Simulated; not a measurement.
# H_i (7-fold void) in MgB2C2 (Pnnm), charge +1, part 2 of 2

How does the lattice of MgB2C2 (Pnnm) respond to H_i (7-fold void) at charge +1, and which states lie at the filling edge? The model is a cell of 60 host atoms with 1 H put in.

Plane-wave PAW DFT, PBEsol; relaxation and single points of a defect supercell at fixed charge in a uniform background.

So far. Step 2 (Relaxation, PBEsol): Among the atoms that came to bonding distance: C13–H61 1.15 Å (from 2.12).

### Step 3. Levels and charges at this geometry

Level of this step: plane-wave PAW DFT, PBEsol; single point of a charged defect supercell on the structure relaxed with PBEsol; PAW set soft_1.

This run also reports how far each state near the gap is spread.

Contents of qp1.point/input.yaml:

```yaml
crystal:
  checkpoint: "../qp1.relax_smeared.run"
  host: checkpoint
total_charge: 1
basis:
  ecutwfc: 420
  xc_grid: 2
hamiltonian:
  xc: pbesol
  pseudopotentials: { kind: paw, paw: { folder: soft_1 }, xc_functional: pbe }
kpoints:
  mp_grid: { grid: [1, 1, 1] }
scf:
  occupations: { method: fermi_dirac, width: 0.01 }
  max_iter: 100
output:
  forces: true
  eigenvalues: true
  charged_corrections:
    epsilon: [10.49, 6.47, 9.36]
    static_epsilon: [15.97, 10.3, 13.23]
    defect_position: [0.769781, 0.184633, 0.167734]
  eigenstates: { localisation: true }
  populations: true
  band_densities: [{ bands: [v1, v1] }, { bands: [c1, c1] }]
  write_density: true
  write_potential: true
  volumetric_format: npy
checkpoint:
  read: "../qp1.relax_smeared.run"
  write: "../qp1.point.run"
  compress: false
  write_wavefunctions: false
  write_every: 100000
```

Command:

```bash
dft run input.yaml --threads 4 --pin off --max-ram 7536MiB --backend cpu --events-out ev --progress --plain --runs-dir out
```

Numbers of over 12 decimals in the logs are rounded to 6 here.

The log of the run:

```text
[...]
crystal.checkpoint: the structure is that of <dir>, a `relax` run, at its step 15: its result, under pbesol at a charge of 1 e; 61 atoms read, 0 with a starting moment; crystal.structure_sha256 for this input is
[...]
Crystal: 61 atoms, lattice volume = 549.435 Å³
Basis set: ecut = 420 eV, 10723 PW (Γ), exchange–correlation on 120×120×120 points (8 copies of the dense FFT grid, shifted against one another)
Bands: 205, of which v1, the nominal top of the filled ones, is band 144 counted from 1 (143 counted from 0)
Symmetry: 1 space group operations
[...]
k-points: 1
[...]
SCF iter   1: F=—  HF=-32561.796028 eV  |F-HF|=—  |Δ(HF+E_count)|=         —  Δρ=1.13e-6  dr2=7.35e-9  ethr=8.07e-12  ⟨swp⟩=5.0  Hψ=492  notcnv=0
[...]
SCF iter   2: F=-32561.796028 eV  HF=-32561.796028 eV  |F-HF|=8.44e-10  |Δ(HF+E_count)|=  9.39e-10  Δρ=6.54e-7  dr2=2.48e-9  ethr=2.55e-12  ⟨swp⟩=7.0  Hψ=890  notcnv=0
SCF 1 converged in 2 iterations: F = -32561.796028 eV  dr2 = 2.48e-9
[...]
SCF converged after 2 iterations
Free energy (F): -32561.796028 eV
[...]
Internal energy: -32561.796028 eV  (E = F + TS)
E sigma→0 (E₀):  -32561.796028 eV
Fermi energy:    8.803876 eV
[...]
--- Forces (eV/Å), atoms counted from 1 ---
  atom   1  Mg    -0.00207183    -0.00006336     0.00012028
  atom   2  Mg     0.00101822    -0.00049210     0.00036767
  [... 3 atoms left out ...]
  atom   6  B     -0.00012166    -0.00548907    -0.00013306
  [... 3 atoms left out ...]
  atom  10  B     -0.00024243     0.00100850    -0.00070137
  [... 1 atom left out ...]
  atom  12  B      0.00043471    -0.00027527     0.00007913
  atom  13  C      0.00134865     0.00013312    -0.00164114
  [... 1 atom left out ...]
  atom  15  C      0.00150438     0.00041826    -0.00032884
  [... 2 atoms left out ...]
  atom  18  C      0.00103666     0.00214944    -0.00034796
  [... 11 atoms left out ...]
  atom  30  B     -0.00178741     0.00075064     0.00133379
  [... 1 atom left out ...]
  atom  32  B      0.00081325    -0.00226847     0.00012618
  [... 5 atoms left out ...]
  atom  38  C     -0.00003949     0.00402454     0.00037915
  [... 22 atoms left out ...]
  atom  61  H      0.00341512    -0.00204571     0.00167114
  max |Σ_I F_I| component: 3.02e-5 eV/Å
[...]
F Makov-Payne    = n/a  (the rows are of the electrons' constant alone; dft place-levels tells what screens the charge)
[...]
--- Band table (eV) ---
[...]
--- Löwdin populations: 61 sites ---
  site symbol       q [e]
     0     Mg      8.3221
     1     Mg      8.3138
  [... 3 atoms left out ...]
     5      B      3.1485
  [... 3 atoms left out ...]
     9      B      3.0979
  [... 1 atom left out ...]
    11      B      3.1652
    12      C      4.5901
  [... 1 atom left out ...]
    14      C      4.6160
  [... 2 atoms left out ...]
    17      C      4.5986
  [... 11 atoms left out ...]
    29      B      3.0981
  [... 1 atom left out ...]
    31      B      3.1651
  [... 5 atoms left out ...]
    37      C      4.5988
  [... 22 atoms left out ...]
    60      H      0.7857
  spilling = 0.004951 (of n_electrons = 288.000000)
--- Band densities, each state counted as filled ---
  window                                       electrons  max residual (eV)  cut levels
  bands: [v1, v1]                               2.000000             1.2e-9           0
  bands: [c1, c1]                               2.000000             1.2e-5           0
```

Run time: 2.6 s. Hardware: 4 threads of Arm Neoverse V1, shared host; peak memory 0.63 GiB; 9 s of CPU time.

States next to the filling edge at the first k-point, on the run's own zero (eigenstates.tsv). The participation number counts the atoms that a state is spread over, of 61; bands count from 0.

| spin | band | energy (eV) | occupation | participation | largest share on | share |
| --- | --- | --- | --- | --- | --- | --- |
| both | 138 | 7.012 | 2.00 | 27.3 | C15 | 0.10 |
| both | 139 | 7.055 | 2.00 | 34.8 | C57 | 0.07 |
| both | 140 | 7.060 | 2.00 | 28.3 | C35 | 0.06 |
| both | 141 | 7.589 | 2.00 | 27.5 | C60 | 0.06 |
| both | 142 | 7.735 | 2.00 | 27.3 | C35 | 0.05 |
| both | 143 | 8.126 | 2.00 | 44.7 | C57 | 0.03 |
| both | 144 | 9.482 | 0.00 | 28.2 | B7 | 0.10 |
| both | 145 | 9.587 | 0.00 | 34.1 | B48 | 0.04 |
| both | 146 | 9.990 | 0.00 | 55.3 | B8 | 0.03 |
| both | 147 | 10.320 | 0.00 | 27.0 | B50 | 0.10 |
| both | 148 | 10.598 | 0.00 | 31.8 | B11 | 0.05 |

Under PBEsol at the zone centre alone, the highest filled state is spread over 45 of 61 atoms, and the lowest empty one, 1.36 eV above it, is spread over 28 of 61 atoms.

Valence electrons by atom (Löwdin), nearest atoms first, with the excess over far atoms of the same element, which can also hold differences between inequivalent host sites (the log counts sites from 0):

```csv
atom,distance from the centre (Å),electrons,excess
H61,0.82,0.786,-
C13,1.95,4.590,-0.016
B6,2.10,3.148,0.001
C15,2.12,4.616,0.010
B32,2.13,3.165,0.017
B12,2.15,3.165,0.017
C38,2.25,4.599,-0.007
C18,2.26,4.599,-0.007
```

Smooth density of the highest filled band in the ab plane at fractional z = 0.168, through the centre, with atoms of Mg and B and C and H within 0.45 Å of it.

Ten steps, logarithmic in the rise over the least value, from '0' (0.000 Å⁻³) to '9' (0.077 Å⁻³), each cell a mean:
```
211123311111101124633444
532122211111111114546776
642111111122211112336888
852111112345321111214799
731111112477631111111478
875211112478721111111126
886421111246775311111136
665321111115898531111124
333221111114788751111112
111111111113567754421111
111112211111245535531101
001114421222112124531100
101115643444211113321110
111114546776431112211111
111112337888642111111111
211111114799841111123443
411111112478742111124576
511111111126885311123688
643111111125886421112367
986311111123565421111126
887621111112233211111236
676643211111111111111124
344434421101111112221112
111124421100101113421111
```
Columns run along a (8.5 Å), rows up along b (8.5 Å). Atoms in or near the plane, at fractional coordinates: Mg at (0.99, 0.51), Mg at (0.50, 0.00), B at (0.30, 0.42), B at (0.80, 0.93), B at (0.19, 0.07), B at (0.69, 0.58), C at (0.99, 0.21), C at (0.50, 0.72), C at (0.50, 0.28), C at (0.00, 0.78), H at (0.87, 0.18).

Smooth density of the lowest empty band in the ab plane at fractional z = 0.168, through the centre, with atoms of Mg and B and C and H within 0.45 Å of it.

Values in Å⁻³, 13 rows by 16 columns, each cell a mean:
```
0.00 0.01 0.03 0.04 0.01 0.00 0.00 0.00 0.00 0.00 0.01 0.01 0.02 0.04 0.01 0.00
0.00 0.00 0.00 0.00 0.00 0.00 0.00 0.00 0.00 0.00 0.01 0.03 0.05 0.03 0.00 0.00
0.01 0.01 0.00 0.00 0.00 0.00 0.00 0.00 0.00 0.00 0.01 0.01 0.02 0.02 0.01 0.00
0.01 0.00 0.00 0.00 0.00 0.00 0.00 0.00 0.00 0.00 0.01 0.01 0.01 0.01 0.00 0.00
0.01 0.00 0.00 0.00 0.00 0.00 0.00 0.00 0.00 0.00 0.01 0.03 0.02 0.01 0.00 0.00
0.00 0.00 0.00 0.01 0.01 0.01 0.00 0.00 0.00 0.01 0.01 0.02 0.02 0.01 0.00 0.00
0.00 0.00 0.00 0.00 0.03 0.04 0.01 0.00 0.00 0.00 0.01 0.01 0.00 0.00 0.00 0.00
0.00 0.01 0.02 0.03 0.04 0.03 0.01 0.00 0.00 0.00 0.00 0.00 0.00 0.00 0.00 0.00
0.00 0.01 0.02 0.03 0.04 0.03 0.00 0.00 0.02 0.01 0.00 0.00 0.00 0.00 0.01 0.01
0.00 0.01 0.02 0.03 0.02 0.01 0.00 0.01 0.01 0.01 0.00 0.00 0.01 0.01 0.01 0.01
0.01 0.01 0.05 0.06 0.03 0.01 0.00 0.00 0.01 0.00 0.00 0.00 0.00 0.03 0.04 0.01
0.00 0.01 0.04 0.10 0.05 0.02 0.00 0.00 0.00 0.00 0.00 0.00 0.00 0.00 0.01 0.00
0.01 0.03 0.08 0.07 0.01 0.01 0.00 0.00 0.00 0.00 0.00 0.00 0.02 0.02 0.01 0.00
```
Columns run along a (8.5 Å), rows up along b (8.5 Å). Atoms in or near the plane, at fractional coordinates: Mg at (0.99, 0.51), Mg at (0.50, 0.00), B at (0.30, 0.42), B at (0.80, 0.93), B at (0.19, 0.07), B at (0.69, 0.58), C at (0.99, 0.21), C at (0.50, 0.72), C at (0.50, 0.28), C at (0.00, 0.78), H at (0.87, 0.18).

Valence density in the ab plane at fractional z = 0.168, through the centre, with atoms of Mg and B and C and H within 0.45 Å of it. It is the smooth field of the valence electrons, not physical close to the nuclei.

Values in e/Å³, 13 rows by 16 columns, each cell a mean:
```
 0  0  0  0  0  0  0  3  8  1  0  0  1  0  0  0
 1  0  0  0  0  0  0  0  0  0  0  0  0  1  1  1
 1  1  0  0  0  0  0  1  1  0  0  0  0  0  1  2
 1  1  0  0  0  0  0  1  2  1  0  0  0  0  0  1
 0  0  0  0  0  0  0  1  1  1  1  0  0  0  0  0
 4  0  0  0  0  0  0  0  0  0  1  1  1  0  1  7
15  1  0  0  1  0  0  0  0  0  0  0  0  0  0  9
 1  0  0  0  0  1  1  1  0  0  0  0  0  0  0  0
 0  0  0  0  0  1  1  2  1  0  0  0  0  0  0  0
 1  0  0  0  0  0  0  1  2  1  0  0  0  0  1  1
 2  1  0  0  0  0  0  0  1  1  0  0  0  1  1  1
 1  1  1  0  0  0  0  1  0  0  0  0  0  0  0  1
 0  0  0  1  1  0  0 12 13  1  0  0  0  0  0  0
```
Columns run along a (8.5 Å), rows up along b (8.5 Å). Atoms in or near the plane, at fractional coordinates: Mg at (0.99, 0.51), Mg at (0.50, 0.00), B at (0.30, 0.42), B at (0.80, 0.93), B at (0.19, 0.07), B at (0.69, 0.58), C at (0.99, 0.21), C at (0.50, 0.72), C at (0.50, 0.28), C at (0.00, 0.78), H at (0.87, 0.18).

From the caveats of place-levels on the PBEsol run of this state at the zone centre alone, each cut to its opening words:

- charge +1: it parts from the run at its places by a charge that spreads by about 3 Å along one vector (1.4 Å or more is wide), by its potential at epsilon [10.49, 6.47, [...]
- charge +1: its only k-point is the zone centre, where a defect's energies can be off by tenths of an eV or more
- charge +1: its displacements don't fall off away from the defect: farther atoms stand 0.026 Å off the host's places

### Step 4. Outcome

| Property | Result |
| --- | --- |
| charge | +1 |
| total moment | none, the run has no spin polarisation |
| energy gained in the first finished relaxation of this state as set up | 3.76 eV, from the start as set up |
| largest displacement from the places given at the start | 0.83 Å |
| neighbours of H61 | C 1.15, B 1.98, B 1.98, Mg 2.12, Mg 2.12, B 2.43 Å |
| highest filled state at the first k-point | spread over 45 of 61 atoms |
| lowest empty state at the first k-point | 1.36 eV above it, spread over 28 of 61 atoms |

At charge +1 the cell relaxes by 3.76 eV from its start (a figure that depends in part on that start) in its first finished relaxation; after the last one (PBEsol) atoms stand up to 0.83 Å from the places given at the start; at the first k-point the highest filled state is spread over 45 of 61 atoms and the lowest empty one lies 1.36 eV above it. place-levels (PBEsol) holds charge +1 at 0 μB, and puts (+1/−1) at 0.34 eV above the valence top, with a gap of 1.25 eV. The energy fell by 3.760 eV from the randomly displaced start; against the sites as typed, H61 ends farthest off, by 0.83 Å, once the mean shift is taken out. H61 ends 0.82 Å from where it was put, so the defect's name tells the start alone. Against a neutral run at the same places, place-levels reads the difference in charge as wide (2.97 Å where it is widest against the cell, wide from 1.44 Å); the carrier so read can be that of either run. Limits: sampling at the zone centre alone can move energies of charged and open-shell states by tenths of an eV or more in cells of this size; the images are only 8.3 Å apart; PBEsol makes the gap too small and tends to spread out bound carriers.

[Logs are printed without paths, hosts, clocks, repeated set-up lines and the standing remarks that a program may print on its own settings, such as how far it seeks lower states.]

[Hosts, paths, dates, database ids (printed as entryN), source tags and the programs' standing remarks are cut or masked in the printed files.]

[A defect's name tells the site on which it was built; relaxed atoms can leave that site.]

[For some hosts the program warned that the k-mesh of the response run may be too coarse for force constants and the static dielectric constant; such warnings are not shown here.]
